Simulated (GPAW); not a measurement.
An input for GPAW 26.7.0 (KI (Fm-3m)):

```python
import json
import numpy as np
from gpaw.mpi import world
from gpaw.response.g0w0 import G0W0

gw = G0W0('full.gpw',
    filename='gw',
    kpts=[0],
    bands=(2, 12),
    ecut=175,
    nbands=463,
    integrate_gamma='WS',
    ppa=True)
gw.calculate()
res = {mode: {k: v for k, v in r.items() if k != 'sigma_eskwn'}
       for mode, r in gw.all_results.items()}

if world.rank == 0:
    with open('result.json', 'w') as f:
        json.dump(res, f, default=lambda x: x.tolist())
```

```sh
mpirun -n 4 gpaw python run.py
```

The stored states that it reads are on a 4×4×4 mesh. The structure is cubic, space group Fm-3m (No. 225). The conventional cell has a = 7.066 Å, b = 7.066 Å, c = 7.066 Å, α = 90.00°, β = 90.00°, γ = 90.00°. Nearest to K lie 6 I at 3.53 Å. Nearest to I lie 6 K at 3.53 Å. Farther neighbours and most contacts between anions are not listed.

Question: Estimate wall time and host memory on 4 MPI ranks of Arm Neoverse V2, shared host.

It took 8.4 min; on shared hardware allow 4.2 min to 17 min. Peak host memory was 1.8 GiB.

The screening grows as filled bands × empty bands × pairs of k points, times the square of the screening basis for the matrix.

[Paths, hosts, dates, memory and timing lines, banners, echoed tables and standing remarks are left out of the program output.]

[Logs are printed without paths, hosts, clocks, repeated set-up lines and the standing remarks that a program may print on its own settings, such as how far it seeks lower states.]

[Runs of the session that timed out or met a known fault of the program may be left out.]

[Hosts, paths, dates, database ids (printed as entryN), source tags and the programs' standing remarks are cut or masked in the printed files.]
